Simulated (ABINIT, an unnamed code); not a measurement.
# CaF2 (Fluorite): zone-centre phonons, part 2 of 2

Wanted: the vibrations of CaF2 (Fluorite) at Γ, by two programs.

ABINIT 10.8.3; DFT LDA, scalar-relativistic, plane waves, PseudoDojo norm-conserving pseudopotentials.

So far. Step 3 (Ground state): The cell stands at -3.3 GPa: the relaxation ran with a smoothed and higher cutoff and on another k mesh. A stress of this size shows a cutoff too low for these files. Step 5 (Linear response at Γ): The acoustic modes at Γ come out as far as 3.0 cm⁻¹ from zero, where they should vanish, a small numerical error; the Born charges miss their sum rule by 0.0023 e, which is good. The relaxed cell has a = 5.321 Å (conventional setting).

### Step 6. Modes with the sum rule

anaddb reads the merged derivatives, imposes the acoustic sum rule and charge neutrality, and adds the LO-TO term along chosen directions.

anaddb.abi reads:

```
ddb_filepath "gamma_DDB"
output_file "anaddb.abo"
outdata_prefix "anaddb"
asr 1
chneut 1
enunit 2
eivec 1
nph1l 1
qph1l 0.0 0.0 0.0 1.0
dieflag 1
nph2l 3
qph2l 
    1.0 0.0 0.0 0.0
    0.0 0.0 1.0 0.0
    1.0 1.0 1.0 0.0
```

mrgddb.in reads:

```
gamma_DDB
merged
2
dfpt_gammao_DS2_DDB
gso_DDB
```

Launch:

```
> mrgddb < mrgddb.in > mrgddb.log
> OMP_NUM_THREADS=1 anaddb anaddb.abi > anaddb.log
```

anaddb.abo, the main output file:

```text
[banners, grids, parts of the stress and lines that vanish by symmetry left out]
-outvars_anaddb: echo values of input variables ----------------------

 Flags :
[...]
Dielectric Tensor and Effective Charges
[...]
Effective charge tensors after
[...]
Phonon wavevector (reduced coordinates) :  0.00000  0.00000  0.00000
 Phonon energies in Hartree :
[...]
Phonon energies in meV     :
-  0.000000E+00  0.000000E+00  0.000000E+00  3.455482E+01  3.455482E+01
-  3.455482E+01  4.240010E+01  4.240010E+01  4.240010E+01
 Phonon frequencies in cm-1    :
-  0.000000E+00  0.000000E+00  0.000000E+00  2.787034E+02  2.787034E+02
-  2.787034E+02  3.419799E+02  3.419799E+02  3.419799E+02
 Phonon frequencies in Thz     :
-  0.000000E+00  0.000000E+00  0.000000E+00  8.355319E+00  8.355319E+00
-  8.355319E+00  1.025230E+01  1.025230E+01  1.025230E+01
 Phonon energies in Kelvin  :
-  0.000000E+00  0.000000E+00  0.000000E+00  4.009921E+02  4.009921E+02
-  4.009921E+02  4.920328E+02  4.920328E+02  4.920328E+02
[...]
-  1  0.00000000E+00  0.00000000E+00 -2.65072378E-03
-     0.00000000E+00  0.00000000E+00  0.00000000E+00
-  2  0.00000000E+00  0.00000000E+00 -2.65072399E-03
-     0.00000000E+00  0.00000000E+00  0.00000000E+00
-  3  0.00000000E+00  0.00000000E+00 -2.65072399E-03
-     0.00000000E+00  0.00000000E+00  0.00000000E+00
[...]
-  1  0.00000000E+00 -2.65072378E-03  0.00000000E+00
-     0.00000000E+00  0.00000000E+00  0.00000000E+00
-  2  0.00000000E+00 -2.65072399E-03  0.00000000E+00
-     0.00000000E+00  0.00000000E+00  0.00000000E+00
-  3  0.00000000E+00 -2.65072399E-03  0.00000000E+00
-     0.00000000E+00  0.00000000E+00  0.00000000E+00
[...]
-  1  2.65072378E-03  0.00000000E+00  0.00000000E+00
-     0.00000000E+00  0.00000000E+00  0.00000000E+00
-  2  2.65072399E-03  0.00000000E+00  0.00000000E+00
-     0.00000000E+00  0.00000000E+00  0.00000000E+00
-  3  2.65072399E-03  0.00000000E+00  0.00000000E+00
-     0.00000000E+00  0.00000000E+00  0.00000000E+00
[...]
-  1  0.00000000E+00  0.00000000E+00  2.58098236E-03
-     0.00000000E+00  0.00000000E+00  0.00000000E+00
[...]
-     0.00000000E+00  0.00000000E+00  0.00000000E+00
[...]
-     0.00000000E+00  0.00000000E+00  0.00000000E+00
[...]
-     0.00000000E+00  0.00000000E+00  0.00000000E+00
[...]
-     0.00000000E+00  0.00000000E+00  0.00000000E+00
[...]
-     1         -0.000000     0.000000     0.000000     0.000000
-     2         -0.000000     0.000000    -0.000000     0.000000
-     3         -0.000000    -0.000000    -0.000000     0.000000
-     4          0.000026     0.000037     2.724446     2.724446
-     5          0.000113     2.724446    -0.000037     2.724446
-     6          2.724446    -0.000113    -0.000026     2.724446
-     7         -0.000000    -0.000000     0.000000     0.000000
-     8         -0.000000     0.000000     0.000000     0.000000
-     9         -0.000000    -0.000000    -0.000000     0.000000
[...]
-   1     Real    0.0000E+00  0.0000E+00  0.0000E+00  0.0000E+00  0.0000E+00  0.0000E+00  0.0000E+00
[...]
-   2     Real    0.0000E+00  0.0000E+00  0.0000E+00  0.0000E+00  0.0000E+00  0.0000E+00  0.0000E+00
[...]
-   3     Real    0.0000E+00  0.0000E+00  0.0000E+00  0.0000E+00  0.0000E+00  0.0000E+00  0.0000E+00
[...]
-   4     Real    1.4020E-14  2.8814E-14  1.5947E-04  2.0099E-14  1.4952E-09  2.1436E-09  1.5947E-04
[...]
-   5     Real    2.7559E-13  1.5947E-04  2.8816E-14  6.6293E-09 -8.9115E-14 -2.1436E-09  1.5947E-04
[...]
-   6     Real    1.5947E-04  2.7559E-13  1.4019E-14 -6.6293E-09 -1.4952E-09  6.2156E-14  1.5947E-04
[...]
-   7     Real    0.0000E+00  0.0000E+00  0.0000E+00  0.0000E+00  0.0000E+00  0.0000E+00  0.0000E+00
[...]
-   8     Real    0.0000E+00  0.0000E+00  0.0000E+00  0.0000E+00  0.0000E+00  0.0000E+00  0.0000E+00
[...]
-   9     Real    0.0000E+00  0.0000E+00  0.0000E+00  0.0000E+00  0.0000E+00  0.0000E+00  0.0000E+00
[...]
Phonon at Gamma, with non-analyticity in the
[...]
Phonon energies in Hartree :
[...]
Phonon energies in meV     :
-  0.000000E+00  0.000000E+00  0.000000E+00  3.455482E+01  3.455482E+01
[...]
Phonon frequencies in cm-1    :
[...]
Phonon frequencies in Thz     :
[...]
Phonon energies in Kelvin  :
[...]
Phonon at Gamma, with non-analyticity in the
[...]
Phonon energies in Hartree :
[...]
Phonon energies in meV     :
-  0.000000E+00  0.000000E+00  0.000000E+00  3.455482E+01  3.455482E+01
[...]
Phonon frequencies in cm-1    :
-  0.000000E+00  0.000000E+00  0.000000E+00  2.787034E+02  2.787034E+02
[...]
Phonon frequencies in Thz     :
-  0.000000E+00  0.000000E+00  0.000000E+00  8.355319E+00  8.355319E+00
[...]
Phonon energies in Kelvin  :
-  0.000000E+00  0.000000E+00  0.000000E+00  4.009921E+02  4.009921E+02
[...]
-     0.00000000E+00  0.00000000E+00  0.00000000E+00
[...]
-     0.00000000E+00  0.00000000E+00  0.00000000E+00
[...]
Phonon at Gamma, with non-analyticity in the
[...]
Phonon energies in Hartree :
[...]
Phonon energies in meV     :
-  0.000000E+00  0.000000E+00  0.000000E+00  3.455482E+01  3.455482E+01
-  4.240010E+01  4.240010E+01  4.240010E+01  6.052613E+01
 Phonon frequencies in cm-1    :
-  0.000000E+00  0.000000E+00  0.000000E+00  2.787034E+02  2.787034E+02
-  3.419799E+02  3.419799E+02  3.419799E+02  4.881761E+02
 Phonon frequencies in Thz     :
-  0.000000E+00  0.000000E+00  0.000000E+00  8.355319E+00  8.355319E+00
-  1.025230E+01  1.025230E+01  1.025230E+01  1.463515E+01
 Phonon energies in Kelvin  :
-  0.000000E+00  0.000000E+00  0.000000E+00  4.009921E+02  4.009921E+02
-  4.920328E+02  4.920328E+02  4.920328E+02  7.023766E+02
[...]
-  1  0.00000000E+00  0.00000000E+00 -2.65072380E-03
-     0.00000000E+00  0.00000000E+00  0.00000000E+00
-  2  0.00000000E+00  0.00000000E+00 -2.65072396E-03
-     0.00000000E+00  0.00000000E+00  0.00000000E+00
[...]
-     0.00000000E+00  0.00000000E+00  0.00000000E+00
[...]
-     0.00000000E+00  0.00000000E+00  0.00000000E+00
[...]
-  2  3.79967453E-03 -4.45517919E-07  0.00000000E+00
-     0.00000000E+00  0.00000000E+00  0.00000000E+00
-  3 -3.79967453E-03  4.45517919E-07  0.00000000E+00
-     0.00000000E+00  0.00000000E+00  0.00000000E+00
[...]
Direction                     Dielectric constant
[...]
0.00000   0.00000   1.00000      7.25485050
   1.00000   1.00000   1.00000      7.25485050
-
```

Read from the output:

- miss of the charge sum rule: 0.00228 e
- highest optical zone-centre mode (no LO-TO term): 342.0 cm⁻¹
- mean static dielectric constant: 7.255
- highest mode moved by the LO-TO term: 488.2 cm⁻¹

No LO-TO term; unit eigenvectors of the mass-weighted matrix, from anaddb's displacements. The modes at Γ (shares of kinetic energy by element, %):

| mode | frequency (cm⁻¹) | symmetry | Ca % | F % |
| --- | --- | --- | --- | --- |
| 1 | 0.0 | acoustic | 51 | 49 |
| 2 | 0.0 | acoustic | 51 | 49 |
| 3 | 0.0 | acoustic | 51 | 49 |
| 4 | 278.7 | T1u | 49 | 51 |
| 5 | 278.7 | T1u | 49 | 51 |
| 6 | 278.7 | T1u | 49 | 51 |
| 7 | 342.0 | T2g | 0 | 100 |
| 8 | 342.0 | T2g | 0 | 100 |
| 9 | 342.0 | T2g | 0 | 100 |

Displacements in mode 4 (278.7 cm⁻¹), the largest set to 1:
```
Ca1  0.00  0.00  0.95
F2   0.00  0.00 -1.00
F3   0.00  0.00 -1.00
```

Displacements in mode 7 (342.0 cm⁻¹), the largest set to 1:
```
Ca1  0.00  0.00  0.00
F2   0.00  0.00 -1.00
F3   0.00  0.00  1.00
```

Trace of the oscillator strength, degenerate modes summed. Infrared lines, with heights relative to the strongest:

| position (cm⁻¹) | lines merged | IR intensity, relative |
| --- | --- | --- |
| 279 | 3 | 100 |
| 342 | 3 | 0.0 |

Static dielectric tensor (ions relaxed, fixed cell):

```
7.25 0.00 0.00
0.00 7.25 0.00
0.00 0.00 7.25
```

The rule moves no optical mode by more than 0.1 cm⁻¹.

### Step 7. A second program

The same cell, potentials and cutoff go through another code, on another k mesh. Its k mesh is centred on Γ.

This step: DFT LDA, scalar-relativistic, plane waves, PseudoDojo norm-conserving pseudopotentials (unnamed code).

input.yaml reads:

```yaml
crystal:
  lattice:
    - [0.0, 2.6603283326, 2.6603283326]
    - [2.6603283326, 0.0, 2.6603283326]
    - [2.6603283326, 2.6603283326, 0.0]
  atoms:
    - { symbol: Ca, position: [0.0, 0.0, 0.0] }
    - { symbol: F, position: [0.25, 0.25, 0.25] }
    - { symbol: F, position: [0.75, 0.75, 0.75] }
kpoints:
  mp_grid: { grid: [8, 8, 8] }
hamiltonian:
  xc: lda
  pseudopotentials: { kind: nc, accuracy: standard }
scf:
  occupations: { method: fixed }
output:
  eigenvalues: true
basis:
  ecutwfc: 925.187
phonons:
  method: dfpt
  dielectric: true
  rigid_motions: translations
```

Launch:

```
> dft run input.yaml --threads 4 --pin off --max-ram 8192MiB --backend cpu --events-out ev --progress --plain --runs-dir out
```

Output:

```text
Warning: basis.ecutwfc = 925.187 eV is below the records' recommended 1142.878222 eV, and the density's cutoff is lower with it unless basis.ecutrho_ratio is high enough to keep the records' density cutoff: compare with a run at a higher cutoff
Engine: dft, aarch64-unknown-linux-gnu
Pseudopotentials: kind: nc
Pseudopotential: Ca, nc, valence charge 10, recommended cutoff 979.609905 eV (normal), Ca.nc.paw (PseudoDojo's, or run here from an input of PseudoDojo's; its table is named by hamiltonian.pseudopotentials.accuracy)
Pseudopotential: F, nc, valence charge 7, recommended cutoff 1142.878222 eV (normal), F.nc.paw (PseudoDojo's, or run here from an input of PseudoDojo's; its table is named by hamiltonian.pseudopotentials.accuracy)
Functional definition: SPW92
  exchange = slater_x
  correlation = pw_c
Crystal: 3 atoms, lattice volume = 37.656 Å³
Basis set: ecut = 925.187 eV, 2421 PW (Γ), exchange–correlation on 80×80×80 points (8 copies of the dense FFT grid, shifted against one another)
Bands: 16, of which v1, the nominal top of the filled ones, is band 12 counted from 1 (11 counted from 0)
Symmetry: 48 space group operations
k-points: 95 of 512 (irreducible under 4 space group operations, time reversal used)
Non-local potential: Ca, projectors of the file, l = 0: 2, l = 1: 2, l = 2: 2
Non-local potential: F, projectors of the file, l = 0: 2, l = 1: 2, l = 2: 1
Initial density: superposition of atomic densities (chi_scale 0.1, normalization cell, long waves kept (reshape's long-wave potential 0.00 eV rms))
Initial wavefunctions: pseudopotential atomic-orbital guess
Functional: x = slater, c = lda
SCF iter   1: F=—  HF=-2400.719949 eV  |F-HF|=—  |Δ(HF+E_count)|=         —  Δρ=1.69e-1  dr2=1.03e1  ethr=3.10e-3  ⟨swp⟩=6.7  Hψ=9059  notcnv=0  defer=131
preconditioner: auto → none  [insulator: Δε(μ)=4.552 eV  Ē_g=16.059 eV  n_scr=14 (ndim 8)  ℏωp=28.4 eV  f_vac=0.000  ε∞_Penn≈4.1]
SCF iter   2: F=—  HF=-2398.137550 eV  |F-HF|=—  |Δ(HF+E_count)|=    2.58e0  Δρ=1.03e-1  dr2=2.54e0  ethr=3.10e-3  ⟨swp⟩=4.1  Hψ=4504  notcnv=0  defer=65
SCF iter   3: F=—  HF=-2397.356349 eV  |F-HF|=—  |Δ(HF+E_count)|=   7.81e-1  Δρ=1.41e-2  dr2=6.99e-2  ethr=3.10e-3  ⟨swp⟩=3.0  Hψ=3249  notcnv=0  defer=144
SCF iter   4: F=—  HF=-2397.342122 eV  |F-HF|=—  |Δ(HF+E_count)|=   1.42e-2  Δρ=6.02e-3  dr2=8.88e-3  ethr=2.91e-4  ⟨swp⟩=3.6  Hψ=3176  notcnv=0  defer=182
SCF iter   5: F=—  HF=-2397.340107 eV  |F-HF|=—  |Δ(HF+E_count)|=   2.01e-3  Δρ=1.09e-3  dr2=3.67e-4  ethr=3.70e-5  ⟨swp⟩=3.6  Hψ=3231  notcnv=0  defer=183
SCF iter   6: F=—  HF=-2397.339978 eV  |F-HF|=—  |Δ(HF+E_count)|=   1.29e-4  Δρ=2.09e-4  dr2=1.76e-5  ethr=1.53e-6  ⟨swp⟩=2.6  Hψ=2606  notcnv=0  defer=183
SCF iter   7: F=—  HF=-2397.339970 eV  |F-HF|=—  |Δ(HF+E_count)|=   7.75e-6  Δρ=5.90e-5  dr2=9.07e-7  ethr=7.34e-8  ⟨swp⟩=2.9  Hψ=2867  notcnv=0  defer=158
SCF iter   8: F=—  HF=-2397.339970 eV  |F-HF|=—  |Δ(HF+E_count)|=   2.36e-7  Δρ=2.91e-6  dr2=5.72e-10  ethr=3.78e-9  ⟨swp⟩=2.9  Hψ=2786  notcnv=0  defer=50
SCF iter   9: F=—  HF=-2397.339970 eV  |F-HF|=—  |Δ(HF+E_count)|=  8.49e-10  Δρ=6.49e-7  dr2=1.65e-10  ethr=1.00e-12  ⟨swp⟩=10.7  Hψ=12348  notcnv=0
SCF iter  10: F=-2397.339970 eV  HF=-2397.339970 eV  |F-HF|=4.55e-13  |Δ(HF+E_count)|=  8.46e-11  Δρ=6.50e-8  dr2=1.32e-12  ethr=1.00e-12  ⟨swp⟩=6.9  Hψ=7788  notcnv=0
SCF 1 converged in 10 iterations: F = -2397.339970 eV  dr2 = 1.32e-12
DFPT response loops at Γ: preconditioner auto → none (the input reference at scf.mixing.eps_inf says where Resta's filter doesn't serve); β = 0.50; Broyden in place of MSR1
SCF converged after 10 iterations
Free energy (F): -2397.339970 eV
Harris-Foulkes:  -2397.339970 eV  (|F-HF|=4.55e-13)
Internal energy: -2397.339970 eV  (E = F + TS)
E sigma→0 (E₀):  -2397.339970 eV
Fermi energy:    3.762805 eV
--- Per-component energies (eV) ---
  E_band       = -170.740816
  E_kinetic    = 1244.420608
  E_local      = -1988.889992  (includes V_loc(G=0)·N_el)
  E_nonlocal   = -62.406119
  E_hartree    = 581.642960
  E_xc         = -495.326020
  E_vxc        = -527.151260  (∫ρ·V_xc dr)
  E_ewald      = -1676.781406
  E_smearing   = -0.000000  (= −TS)
  E_closure    = -0.000000  (closes the sum)
  Σ components = -2397.339970   (vs F -2397.339970, Δ=0.00e0)
--- Band table (eV; the first three rows and the last of 95) ---
  k-point 0: bands = [... 8 lower, 1.3502, 3.4932, 3.4932, 3.4932, 11.1909, 13.1214, 13.1214, 15.6048]
  k-point 1: bands = [... 8 lower, 1.5099, 3.2892, 3.4120, 3.4120, 11.6085, 13.1631, 13.1631, 15.4340]
  k-point 2: bands = [... 8 lower, 1.8814, 2.8639, 3.2089, 3.2089, 12.5283, 13.2600, 13.2600, 15.1526]
  k-point 94: bands = [... 8 lower, 2.6240, 2.6240, 3.4396, 3.6605, 12.2336, 13.8196, 14.1254, 14.1254]
--- Phonons (Γ-DFPT): 2 representative perturbations + reference, on 95 of 512 k-points (Σ response iterations 7) ---
  k mesh reduced under 4 symmetry operations, with k and −k counted as one. Each operation leaves every solved perturbation unchanged. A smaller set is not considered because the run solves the response to a homogeneous field
  ASR residual: 4.091e-5 → 0.000e0 eV/Å²; symmetrization residual: 2.968e-7 eV/Å²
  ASR residual per site (eV/Å²): 4.09e-5 2.96e-5 2.96e-5
  Γ frequencies (cm⁻¹): 0.00 0.00 0.00 278.72 278.72 278.72 341.83 341.83 341.83
  ε∞ (high-frequency dielectric tensor):
        2.364509     0.000000    -0.000000
        0.000000     2.364509     0.000000
       -0.000000    -0.000000     2.364509
  ε⁰ (static dielectric tensor: ions relaxed, cell fixed):
        7.257501    -0.000000     0.000000
       -0.000000     7.257501     0.000000
        0.000000     0.000000     7.257501
  ε⁰ − ε∞ (ionic part):
        4.892993    -0.000000     0.000000
       -0.000000     4.892993     0.000000
        0.000000     0.000000     4.892993
  softest optical mode at Γ: 278.72 cm⁻¹; the repairs (sum rule, projections) moved no ω² at Γ by more than (0.68 cm⁻¹)²
  Born effective charges Z* (e; rows j = field, columns β = displacement):
    site 0:
         2.38194    0.00000   -0.00000
         0.00000    2.38194   -0.00000
         0.00000    0.00000    2.38194
    site 1:
        -1.19097   -0.00000    0.00000
         0.00000   -1.19097    0.00000
         0.00000   -0.00000   -1.19097
    site 2:
        -1.19097   -0.00000    0.00000
         0.00000   -1.19097    0.00000
         0.00000   -0.00000   -1.19097
  Z* charge neutrality: 1.224e-5 e pre-enforcement
  k-mesh period / interband length: 30.1 Å / 0.87 Å = 34.70 at k = (0.0000, 0.0000, 0.0000), direct gap 7.698 eV — 14 or more, which is no proof of convergence
  optical modes at Γ without the LO–TO term, one row a degenerate level:
      ω (cm⁻¹)  modes    IR ((D/Å)²/amu)
        278.72      3            20.1327
        341.83      3             0.0000
  optical modes at Γ + LO–TO along q̂ = [1.0000, 0.0000, 0.0000]:
      ω (cm⁻¹)  modes    IR ((D/Å)²/amu)
        278.72      2            13.4218
        341.83      3             0.0000
        488.30      1             6.7109
  optical modes at Γ + LO–TO along q̂ = [0.0000, 1.0000, 0.0000]:
      ω (cm⁻¹)  modes    IR ((D/Å)²/amu)
        278.72      2            13.4218
        341.83      3             0.0000
        488.30      1             6.7109
  optical modes at Γ + LO–TO along q̂ = [0.0000, 0.0000, 1.0000]:
      ω (cm⁻¹)  modes    IR ((D/Å)²/amu)
        278.72      2            13.4218
        341.83      3             0.0000
        488.30      1             6.7109
```

Elapsed: 22 s, on 4 threads; peak memory 0.8 GiB; 85 s of CPU time.

Read from the output:

* sum-rule residual before enforcement: 4.09e-5 eV/Å²
* miss of the charge sum rule: 1.22e-5 e
* highest optical zone-centre mode (no LO-TO term): 341.8 cm⁻¹
* mean static dielectric constant: 7.258
* highest mode moved by the LO-TO term: 488.3 cm⁻¹

Transverse modes. Lines of the infrared spectrum (strongest = 100):

| position (cm⁻¹) | label | IR intensity ((D/Å)²/amu), degenerate modes summed, relative |
| --- | --- | --- |
| 279 | T1u | 100 |
| 342 | T2g | 0.0 |

### Step 8. Side by side: ABINIT PseudoDojo and the unnamed code, PseudoDojo

Numbers from this step:

| Property | Result |
| --- | --- |
| root-mean-square difference | 0.11 cm⁻¹ |
| largest difference | 0.15 cm⁻¹ |

Frequencies side by side, by row:

| q (reciprocal lattice) | mode | ABINIT PseudoDojo (cm⁻¹) | unnamed code, PseudoDojo (cm⁻¹) |
| --- | --- | --- | --- |
| 0 0 0 | 1 | 0 | 0 |
| 0 0 0 | 2 | 0 | 0 |
| 0 0 0 | 3 | 0 | 0 |
| 0 0 0 | 4 | 278.7 | 278.7 |
| 0 0 0 | 5 | 278.7 | 278.7 |
| 0 0 0 | 6 | 278.7 | 278.7 |
| 0 0 0 | 7 | 342 | 341.8 |
| 0 0 0 | 8 | 342 | 341.8 |
| 0 0 0 | 9 | 342 | 341.8 |

The two runs side by side. Further quantities:

| quantity | ABINIT PseudoDojo | unnamed code, PseudoDojo |
| --- | --- | --- |
| mean ε∞ | 2.365 | 2.365 |
| largest Born charge in size (e; the first before, the second after the charge sum rule) | 2.382 | 2.382 |
| summed IR intensity ((D/Å)²/amu) | 20.12 | 20.13 |

At the zone centre the largest difference (acoustic modes at Γ apart) is 0.04 % of the highest mode.

### Step 9. Summary of results

```json
{
  "space group after relaxation": "Fm-3m",
  "volume per atom": "12.6 Å³",
  "highest optical zone-centre mode (no LO-TO term)": "342.0 cm⁻¹",
  "lowest optical zone-centre mode": "278.7 cm⁻¹",
  "highest mode moved by the LO-TO term": "488.2 cm⁻¹",
  "mean high-frequency dielectric constant": "2.36",
  "largest Born charge in size (third of the trace)": "2.38 e",
  "mean static dielectric constant": "7.25",
  "imaginary optical modes at the zone centre (no q mesh in this session)": "none",
  "largest difference from the unnamed code, PseudoDojo": "0.15 cm⁻¹"
}
```

In words: At the LDA level the optical modes of CaF2 (Fluorite) at the zone centre (no LO-TO term) run from 279 to 342 cm⁻¹. The base run prints -3.3 GPa, mostly the error of a finite basis; the relaxation, with a smoothed and higher cutoff, had brought the cell to rest. An error of this size shows a cutoff that is short for these files. Along the directions run, the highest mode that the macroscopic field moves lies at 488 cm⁻¹. Lattice motion raises the mean dielectric constant from 2.365 to 7.255. The Born charge of Ca is 2.382 e against a formal charge of +2, somewhat above it. ABINIT PseudoDojo and the unnamed code, PseudoDojo agree to 0.15 cm⁻¹ (0.04 % of the highest mode compared) on all solved modes but the acoustic ones at Γ, without the LO-TO term. These are harmonic frequencies at zero temperature: anharmonic shifts and linewidths and thermal expansion are left out. The unnamed code warns that the cutoff lies 19 % under the one recommended for these files; agreement at one cutoff is not convergence.

Calculation against experiment:

```
                                       quantity  measured  LDA PseudoDojo norm-conserving, ABINIT  LDA PseudoDojo norm-conserving
static dielectric constant (mean of the tensor)     6.505                          7.25 (+11.5 %)                  7.26 (+11.6 %)
```

Measured values from arxiv:1209.0110 (2012).

How well it matches: The static dielectric constant is off by +11.5 % at LDA PseudoDojo norm-conserving, ABINIT: fair agreement. The grades are ours: good and fair within 10 and 25 % for the static dielectric constant. For static dielectric constant the calculation has a static lattice, without zero-point motion or thermal expansion (measured at up to 81 K).

[Host names and launcher messages were left out of these logs when they were recorded.]

[Logs are printed without paths, hosts, clocks, repeated set-up lines and the standing remarks that a program may print on its own settings, such as how far it seeks lower states.]

[Hosts, paths, dates, database ids (printed as entryN), source tags and the programs' standing remarks are cut or masked in the printed files.]
